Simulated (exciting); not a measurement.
Two BSE runs for the Na K edge of Na3BrO, space group Pm-3m. Run A: exciting, all-electron LAPW+lo, LDA, exchange and screened direct term (singlet BSE), 4×4×4 shifted k points, 32 conduction bands, |G+q| up to 3 bohr⁻¹, full RPA screening with nempty = 61, Lorentzian half width 0.45 eV. Run B has a fault in its input.

Energy from the Kohn–Sham onset, core level to the lowest empty state found on the meshes used; one zero for both, scaled to A's maximum:

```csv
E (eV),A,B
-5.0,0.02,0.00
-4.5,0.02,0.00
-4.0,0.02,0.00
-3.5,0.02,0.00
-3.0,0.03,0.00
-2.5,0.04,0.00
-2.0,0.05,0.00
-1.5,0.07,0.01
-1.0,0.10,0.01
-0.5,0.18,0.02
0.0,0.38,0.04
0.5,0.79,0.07
1.0,1.00,0.12
1.5,0.80,0.16
2.0,0.70,0.11
2.5,0.68,0.10
3.0,0.58,0.08
3.5,0.52,0.04
4.0,0.42,0.02
4.5,0.36,0.01
5.0,0.29,0.01
5.5,0.28,0.01
6.0,0.40,0.00
6.5,0.65,0.00
7.0,0.47,0.00
7.5,0.41,0.00
8.0,0.38,0.00
8.5,0.38,0.00
9.0,0.38,0.00
9.5,0.37,0.00
10.0,0.48,0.00
10.5,0.47,0.00
11.0,0.42,0.00
11.5,0.41,0.00
12.0,0.39,0.00
12.5,0.43,0.00
13.0,0.42,0.00
13.5,0.41,0.00
14.0,0.45,0.00
14.5,0.45,0.00
15.0,0.42,0.00
15.5,0.43,0.00
16.0,0.43,0.00
16.5,0.40,0.00
17.0,0.40,0.00
17.5,0.42,0.00
18.0,0.38,0.00
18.5,0.33,0.00
19.0,0.27,0.00
```

**Question.** What most likely went wrong in run B?

Far too few conduction bands in the BSE (conduction bands from 32 to 2). The spectrum differs from run A by 94 % r.m.s. The highest maximum lies at 1.5 eV (0.16), against 1.0 eV (1.00). The first bright state moves from 0.02 to -0.11 eV. Transitions to the missing bands are absent and can't mix into the lines that are left. Other settings could leave a like mark; this is the change that was made.

Measured cost of this study's runs, whether or not they are used above (exciting, LDA, LAPW, Na3BrO, 5 atoms), all on 4 MPI ranks of Intel Xeon at 2.70GHz, shared host:

| run | k-mesh | empty bands | runs | wall time |
| --- | --- | --- | --- | --- |
| SCF | 3×3×3 | – | 2 | 40 s each |
| core-level BSE | 4×4×4 | 32 | 1 | 38 min |
| core-level BSE, from stored matrix elements (altered settings) | 4×4×4 | 2 | 1 | 4.5 min |

Each time is that of one step. Some steps read the files of earlier runs, which need not all be listed here.

[Banner, clock and machine lines of the logs are left out without a mark of their own.]

[Logs are printed without paths, hosts, clocks, repeated set-up lines and the standing remarks that a program may print on its own settings, such as how far it seeks lower states.]

[Hosts, paths, dates, database ids (printed as entryN), source tags and the programs' standing remarks are cut or masked in the printed files.]
